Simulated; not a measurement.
# Si2Ni: which magnetic order is lowest

Does Si2Ni prefer parallel or opposed moments?

Program: an electronic-structure code. Level of theory: PBEsol; plane-wave spin-polarised DFT, collinear, PAW, self-consistent single point; PAW set soft_1. Results are calculated unless marked as measured.

## 1. Set-up

It takes space group Fm-3m (No. 225, cubic). Conventional cell: a = 5.406 Å, b = 5.406 Å, c = 5.406 Å, α = 90.00°, β = 90.00°, γ = 90.00°. Nearest to Si lie 4 Ni at 2.34 Å. Nearest to Ni lie 8 Si at 2.34 Å. Farther neighbours are not listed.

## 2. Run 1 (ferro +)

A self-consistent run from these starting moments shows which magnetic state they lead to.

All moments start parallel, the simplest order.

Input file input.yaml:

```yaml
crystal:
  lattice:
    - [0.0, 2.703, 2.703]
    - [2.703, 0.0, 2.703]
    - [2.703, 2.703, 0.0]
  atoms:
    - { symbol: Si, position: [0.25, 0.25, 0.25] }
    - { symbol: Si, position: [0.75, 0.75, 0.75] }
    - { symbol: Ni, position: [0.0, 0.0, 0.0], spin: 1.0 }
magnetization:
  spin_polarized: true
kpoints:
  mp_grid: { grid: [12, 12, 12] }
hamiltonian:
  xc: pbesol
  pseudopotentials: { kind: paw, paw: { folder: soft_1 }, xc_functional: pbe }
scf:
  occupations: { method: fermi_dirac, width: 0.1 }
  lower_state_search: "off"
checkpoint:
  write: ground.run
  compress: false
  write_wavefunctions: false
  write_every: 100000
```

On the command line:

```console
> dft run input.yaml --threads 4 --pin off --max-ram 8192MiB --backend cpu --events-out ev --progress --plain --runs-dir out
```

Numbers of over 12 decimals in the logs are rounded to 6 here.

The log of the run:

```text
Engine: dft, x86_64-unknown-linux-gnu
Pseudopotentials: kind: paw
Pseudopotential: Si, paw, valence charge 4, recommended cutoff 420 eV (normal), soft_1/Si.paw
Pseudopotential: Ni, paw, valence charge 18, recommended cutoff 420 eV (normal), soft_1/Ni.paw
Functional definition: PBEsol
  exchange = pbesol_x
  correlation = pbesol_c
Crystal: 3 atoms, lattice volume = 39.497 Å³
Basis set: ecut = 420 eV, 749 PW (Γ)
Bands: 18, of which v1, the nominal top of the filled ones, is band 13 counted from 1 (12 counted from 0)
Symmetry: 48 space group operations
Space group: Fm-3m (ITA 225), of the structure as read, at distance tolerance 3.4e-5 Å
Magnetic group: BNS 225.116 (UNI 1618), of the structure as read, at distance tolerance 3.4e-5 Å
k-points: 72 of 1728
Non-local potential: Si, projectors of the file, l = 0: 2, l = 1: 2, l = 2: 1
Non-local potential: Ni, projectors of the file, l = 0: 3, l = 1: 2, l = 2: 3, l = 3: 1
PAW form: soft (Blöchl's): semilocal exchange-correlation on the pseudo side does not see the compensation charge
PAW frozen core: Si, regenerated for the run's functional, and the local potential with it (the file was generated under x = pbe(κ = 0.804, μ = 0.219515), c = pbe(β = 0.066725))
PAW frozen core: Ni, regenerated for the run's functional, and the local potential with it (the file was generated under x = pbe(κ = 0.804, μ = 0.219515), c = pbe(β = 0.066725))
PAW one-centre angular grid: Si, 110 points (default); XC on 64 Gauss nodes
PAW one-centre angular grid: Ni, 590 points (default); XC on 64 Gauss nodes
Initial density: superposition of atomic densities (chi_scale 0.1, normalization cell)
Starting moments: Σ|m| = 1 μB on 1 of 3 sites
Initial wavefunctions: pseudopotential atomic-orbital guess
Functional: x = pbesol(κ = 0.804, μ = 0.123457), c = pbesol(β = 0.046)
SCF iter   1: F=—  HF=-7050.040761 eV  |F-HF|=—  |Δ(HF+E_count)|=         —  Δρ=9.61e-2 (↑3.22e-2 ↓9.61e-2)  dr2=3.80e0  dr2_m=1.21e0  M=0.135 μB ∫|m|=0.236 μB  β_m=0.30  ethr=3.10e-3  ⟨swp⟩=5.5  Hψ=13019  notcnv=0
preconditioner: auto → Kerker (q_TF=auto, 2.545 Å⁻¹)  [metal: Δε(μ)=0.012 eV  Ē_g=9.547 eV  σ=0.100 eV  W_gap=0.03  n_scr=14 (ndim 8)  ℏωp=25.1 eV  f_vac=0.000  D(μ)=0.79/eV (n_scr^D=0)]
spin=Collinear: Kerker preconditioning applied to the charge; magnetization (m = ρ↑ − ρ↓) channel mixes plain (no charge-response kernel on spin).
SCF iter   2: F=—  HF=-7049.674503 eV  |F-HF|=—  |Δ(HF+E_count)|=   3.66e-1  Δρ=6.26e-2 (↑6.26e-2 ↓3.25e-2)  dr2=9.93e-1  dr2_m=5.86e-1  M=0.129 μB ∫|m|=0.250 μB  β_m=0.30  ethr=3.10e-3  ⟨swp⟩=2.3  Hψ=5460  notcnv=0
SCF iter   3: F=—  HF=-7049.542441 eV  |F-HF|=—  |Δ(HF+E_count)|=   1.32e-1  Δρ=4.14e-2 (↑3.13e-2 ↓4.14e-2)  dr2=8.00e-1  dr2_m=3.82e-1  M=0.099 μB ∫|m|=0.191 μB  β_m=0.30  ethr=3.10e-3  ⟨swp⟩=2.3  Hψ=4373  notcnv=0
SCF iter   4: F=—  HF=-7049.310288 eV  |F-HF|=—  |Δ(HF+E_count)|=   2.32e-1  Δρ=3.30e-2 (↑3.30e-2 ↓1.42e-2)  dr2=1.36e-1  dr2_m=1.96e-1  M=0.100 μB ∫|m|=0.182 μB  β_m=0.30  ethr=3.08e-3  ⟨swp⟩=2.4  Hψ=4977  notcnv=0
SCF iter   5: F=—  HF=-7049.317007 eV  |F-HF|=—  |Δ(HF+E_count)|=   6.72e-3  Δρ=2.26e-2 (↑2.26e-2 ↓1.58e-2)  dr2=2.87e-2  dr2_m=1.31e-1  M=0.079 μB ∫|m|=0.147 μB  β_m=0.30  ethr=5.23e-4  ⟨swp⟩=1.9  Hψ=3733  notcnv=0
SCF iter   6: F=—  HF=-7049.320307 eV  |F-HF|=—  |Δ(HF+E_count)|=   3.30e-3  Δρ=1.61e-2 (↑1.47e-2 ↓1.61e-2)  dr2=6.14e-4  dr2_m=8.53e-2  M=0.062 μB ∫|m|=0.121 μB  β_m=0.30  ethr=1.10e-4  ⟨swp⟩=2.2  Hψ=4693  notcnv=0
SCF iter   7: F=—  HF=-7049.326936 eV  |F-HF|=—  |Δ(HF+E_count)|=   6.63e-3  Δρ=1.52e-2 (↑9.71e-3 ↓1.52e-2)  dr2=8.14e-3  dr2_m=5.62e-2  M=0.050 μB ∫|m|=0.099 μB  β_m=0.30  ethr=2.36e-6  ⟨swp⟩=2.0  Hψ=4196  notcnv=0
SCF iter   8: F=—  HF=-7049.332117 eV  |F-HF|=—  |Δ(HF+E_count)|=   5.18e-3  Δρ=1.12e-2 (↑8.83e-3 ↓1.12e-2)  dr2=1.71e-3  dr2_m=3.63e-2  M=0.040 μB ∫|m|=0.082 μB  β_m=0.30  ethr=2.36e-6  ⟨swp⟩=2.0  Hψ=4841  notcnv=0
SCF iter   9: F=—  HF=-7049.334210 eV  |F-HF|=—  |Δ(HF+E_count)|=   2.09e-3  Δρ=9.05e-3 (↑7.15e-3 ↓9.05e-3)  dr2=1.14e-3  dr2_m=2.37e-2  M=0.032 μB ∫|m|=0.067 μB  β_m=0.30  ethr=2.36e-6  ⟨swp⟩=2.5  Hψ=3620  notcnv=0
Mixer restart at iter 9: flushing history
spin-set hold released at iteration 9 (site moments contracting): the magnetisation degrees of freedom join the quasi-Newton model from the next iteration; the mixer history was flushed
SCF iter  10: F=—  HF=-7049.335445 eV  |F-HF|=—  |Δ(HF+E_count)|=   1.23e-3  Δρ=6.58e-3 (↑6.50e-3 ↓6.58e-3)  dr2=3.80e-5  dr2_m=1.55e-2  M=0.026 μB ∫|m|=0.056 μB  β_m=0.60  ethr=2.36e-6  ⟨swp⟩=1.5  Hψ=3042  notcnv=0
SCF iter  11: F=—  HF=-7049.341818 eV  |F-HF|=—  |Δ(HF+E_count)|=   6.37e-3  Δρ=7.27e-3 (↑4.29e-3 ↓7.27e-3)  dr2=3.28e-2  dr2_m=8.13e-4  M=0.006 μB ∫|m|=0.015 μB  β_m=0.65  ethr=1.46e-7  ⟨swp⟩=3.9  Hψ=6958  notcnv=0
SCF iter  12: F=—  HF=-7049.337947 eV  |F-HF|=—  |Δ(HF+E_count)|=   3.87e-3  Δρ=1.02e-3 (↑1.02e-3 ↓7.16e-4)  dr2=7.62e-4  dr2_m=1.25e-5  M=0.001 μB ∫|m|=0.004 μB  β_m=0.82  ethr=1.46e-7  ⟨swp⟩=3.7  Hψ=7063  notcnv=0
SCF iter  13: F=—  HF=-7049.337920 eV  |F-HF|=—  |Δ(HF+E_count)|=   2.64e-5  Δρ=5.58e-4 (↑5.58e-4 ↓4.38e-4)  dr2=2.56e-4  dr2_m=1.68e-6  M=0.000 μB ∫|m|=0.001 μB  β_m=0.86  ethr=1.46e-7  ⟨swp⟩=1.9  Hψ=4134  notcnv=0
SCF iter  14: F=—  HF=-7049.337893 eV  |F-HF|=—  |Δ(HF+E_count)|=   2.70e-5  Δρ=5.89e-5 (↑4.26e-5 ↓5.89e-5)  dr2=2.48e-6  dr2_m=4.16e-8  M=0.000 μB ∫|m|=0.000 μB  β_m=0.93  ethr=1.46e-7  ⟨swp⟩=2.8  Hψ=4475  notcnv=0
SCF iter  15: F=—  HF=-7049.337893 eV  |F-HF|=—  |Δ(HF+E_count)|=   4.50e-8  Δρ=2.09e-5 (↑9.60e-6 ↓2.09e-5)  dr2=2.38e-7  dr2_m=1.46e-8  M=0.000 μB ∫|m|=0.000 μB  β_m=0.94  ethr=9.54e-9  ⟨swp⟩=1.0  Hψ=2592  notcnv=0
iter 16 did not close the SCF: its close was put off for a magnetic moment that had not settled (scf_convergence_deferred on its scf_iter line)
SCF iter  16: F=-7049.337893 eV  HF=-7049.337893 eV  |F-HF|=9.09e-13  |Δ(HF+E_count)|=   1.81e-8  Δρ=9.83e-7 (↑7.95e-7 ↓9.83e-7)  dr2=8.37e-10  dr2_m=1.71e-10  M=0.000 μB ∫|m|=0.000 μB  β_m=0.97  ethr=3.85e-10  ⟨swp⟩=2.4  Hψ=5144  notcnv=0
SCF iter  17: F=-7049.337893 eV  HF=-7049.337893 eV  |F-HF|=4.64e-11  |Δ(HF+E_count)|=  8.29e-10  Δρ=3.45e-7 (↑3.45e-7 ↓2.58e-7)  dr2=1.64e-10  dr2_m=1.94e-12  M=-0.000 μB ∫|m|=0.000 μB  ethr=3.22e-12  ⟨swp⟩=1.6  Hψ=7340  notcnv=0
WARN: the starting moments were not kept: the SCF closed with an absolute magnetisation of 1.4e-6 μB, where they sum to 1 μB in size (1 site). That is at most 0.1 of that sum. Measured as dr2_m measures the in/out step, that magnetisation stands 2.0e-12 eV from none, at or under the dr2_threshold of 1.0e-7 eV: it is no larger than a step whose dr2_m would equal this threshold. The system may hold no moment; this SCF  [...]
SCF 1 converged in 17 iterations: F = -7049.337893 eV  dr2 = 1.64e-10
  greatest PAW one-centre occupation: 1.000 electrons in one spin orbital (limit 2), on the Ni atom at site 2 (counted from 0), in its partial waves of l = 1
SCF converged after 17 iterations
Magnetization: -0.0000 μB (13.0000 up, 13.0000 down)
Absolute magnetization: 0.0000 μB (∫|ρ↑−ρ↓|, with the PAW one-centre terms)
Spin contamination: 0.0000 ħ² per cell (⟨S²⟩ above its minimum at these occupations)
Per-site moments (μB) at R_I (Å): [(-1.6557775589352187e-8, 0.965607), (-1.65577755855999e-8, 0.965607), (-5.223294842165688e-7, 0.965607)]
Free energy (F): -7049.337893 eV
Harris-Foulkes:  -7049.337893 eV  (|F-HF|=4.64e-11)
Internal energy: -7049.307933 eV  (E = F + TS)
E sigma→0 (E₀):  -7049.322913 eV
Entropy (-TS):   -0.029960 eV (-9.987 meV/atom)
Fermi energy:    13.094830 eV
--- Per-component energies (eV) ---
  E_band       = -347.399767
  E_kinetic    = 429.408216
  E_local      = -4206.482908  (includes V_loc(G=0)·N_el)
  E_nonlocal   = -75.441556
  E_hartree    = 2173.265539
  E_xc         = -228.279017
  E_vxc        = -246.747887  (∫ρ·V_xc dr)
  E_paw        = -2614.190753  (= ΣΔE_a)
  E_vpaw       = -594.666767  (= ΣTr[D̂ρ^β])
  E_aug_tail   = 0.000989  (compensation charges beyond the density's cutoff)
  E_ewald      = -2527.848854
  E_core_change = 0.260411  (= ΣΔE_core)
  E_smearing   = -0.029960  (= −TS)
  E_closure    = -0.000000  (closes the sum)
  Σ components = -7049.337893   (vs F -7049.337893, Δ=0.00e0)
```

Run time: 4 s. Hardware: 4 threads of Intel Xeon Platinum 8375C at 2.90GHz (Ice Lake), shared host; peak memory 0.4 GiB; 9.6 s of CPU time.

The site moment vanishes on all atoms.

The run ends non-magnetic by the rule used here (no moment over 0.15 μB; the largest is 0.000).

## 3. Start 2: antiferro q=(0,1/2,1/2) +−

Wavevectors q are in fractions of the reciprocal vectors of the first cell as typed.

Now an order with opposed moments, at the same cutoff and smearing.

The cell is doubled to 6 atoms to hold this order.

input.yaml, the sections that differ from step 2:

```yaml
crystal:
  lattice:
    - [0.0, 2.703, 2.703]
    - [5.406, 0.0, 5.406]
    - [5.406, 2.703, 2.703]
  atoms:
    - { symbol: Si, position: [0.25, 0.0, 0.25] }
    - { symbol: Si, position: [0.25, 0.5, 0.25] }
    - { symbol: Si, position: [0.75, 0.0, 0.75] }
    - { symbol: Si, position: [0.75, 0.5, 0.75] }
    - { symbol: Ni, position: [0.0, 0.0, 0.0], spin: 1.0 }
    - { symbol: Ni, position: [0.0, 0.5, 0.0], spin: -1.0 }
kpoints:
  mp_grid: { grid: [12, 6, 12] }
# magnetization, hamiltonian, scf, checkpoint: as in step 2
```

The log of the run:

```text
[...]
Crystal: 6 atoms, lattice volume = 78.995 Å³
Basis set: ecut = 420 eV, 1523 PW (Γ)
Bands: 33, of which v1, the nominal top of the filled ones, is band 26 counted from 1 (25 counted from 0)
Symmetry: 16 space group operations
[...]
k-points: 100 of 864
[...]
Starting moments: Σ|m| = 2 μB on 2 of 6 sites
Starting magnetic order: antiferromagnet; a translation exchanges its spin sublattices: spin-degenerate at every k-point
[...]
SCF iter   1: F=—  HF=-14100.082508 eV  |F-HF|=—  |Δ(HF+E_count)|=         —  Δρ=7.21e-2 (↑7.21e-2 ↓7.21e-2)  dr2=7.67e0  dr2_m=2.44e0  M=0.000 μB ∫|m|=0.463 μB  β_m=0.30  ethr=3.10e-3  ⟨swp⟩=6.4  Hψ=14870  notcnv=0  defer=2
[...]
SCF iter  17: F=-14098.675788 eV  HF=-14098.675788 eV  |F-HF|=1.09e-10  |Δ(HF+E_count)|=  4.95e-10  Δρ=3.36e-7 (↑3.36e-7 ↓3.36e-7)  dr2=3.48e-10  dr2_m=7.73e-12  M=0.000 μB ∫|m|=0.000 μB  ethr=3.32e-12  ⟨swp⟩=1.5  Hψ=9335  notcnv=0
[...]
SCF 1 converged in 17 iterations: F = -14098.675788 eV  dr2 = 3.48e-10
[...]
SCF converged after 17 iterations
Magnetization: 0.0000 μB (26.0000 up, 26.0000 down)
Absolute magnetization: 0.0000 μB (∫|ρ↑−ρ↓|, with the PAW one-centre terms)
[...]
Per-site moments (μB) at R_I (Å): [(7.436678968834102e-17, 0.965607), (-7.436684696183893e-17, 0.965607), (1.0215379005487908e-16, 0.965607), (-1.0215377313819242e-16, 0.965607), (-6.506995240617141e-7, 0.965607), (6.506995240617147e-7, 0.965607)]
Free energy (F): -14098.675788 eV
[...]
Internal energy: -14098.615868 eV  (E = F + TS)
E sigma→0 (E₀):  -14098.645828 eV
Entropy (-TS):   -0.059921 eV (-9.987 meV/atom)
Fermi energy:    13.094827 eV
[...]
```

The job ended after 6.6 s (4 threads; peak memory 0.64 GiB; 24 s of CPU time).

The site moment vanishes on all atoms.

The run ends non-magnetic by the rule used here (no moment over 0.15 μB; the largest is 0.000).

## 4. Summary of results

```yaml
lowest_state_found: non-magnetic
starts_that_kept_a_moment: 0 of 2
```

None of the 2 starts keeps a moment, so these runs find no magnetism at this level; orders in larger cells may still exist. The runs' energies spread over under 0.001 meV an atom.

**Limits.** Only free energies at a smearing of 0.1 eV are compared; with states at the Fermi level the differences shift at zero width. Only 1 distinct end states were reached, which is no proof of the ground state: further patterns and wavevectors are not in the ranking. The cell is a database entry; whether it is the phase that this substance takes at low temperature was not checked, so the results belong to this structure alone. The program's own search for lower states was off in the run that this rests on.

[Logs and program files are shortened in this print: banners, set-up blocks, solver, clock and traceback lines can be left out without a mark of their own.]

[Logs are printed without paths, hosts, clocks, repeated set-up lines and the standing remarks that a program may print on its own settings, such as how far it seeks lower states.]

[Hosts, paths, dates, database ids (printed as entryN), source tags and the programs' standing remarks are cut or masked in the printed files.]

[Where a cell is said to come from a database of computed structures, the database is the Materials Project.]
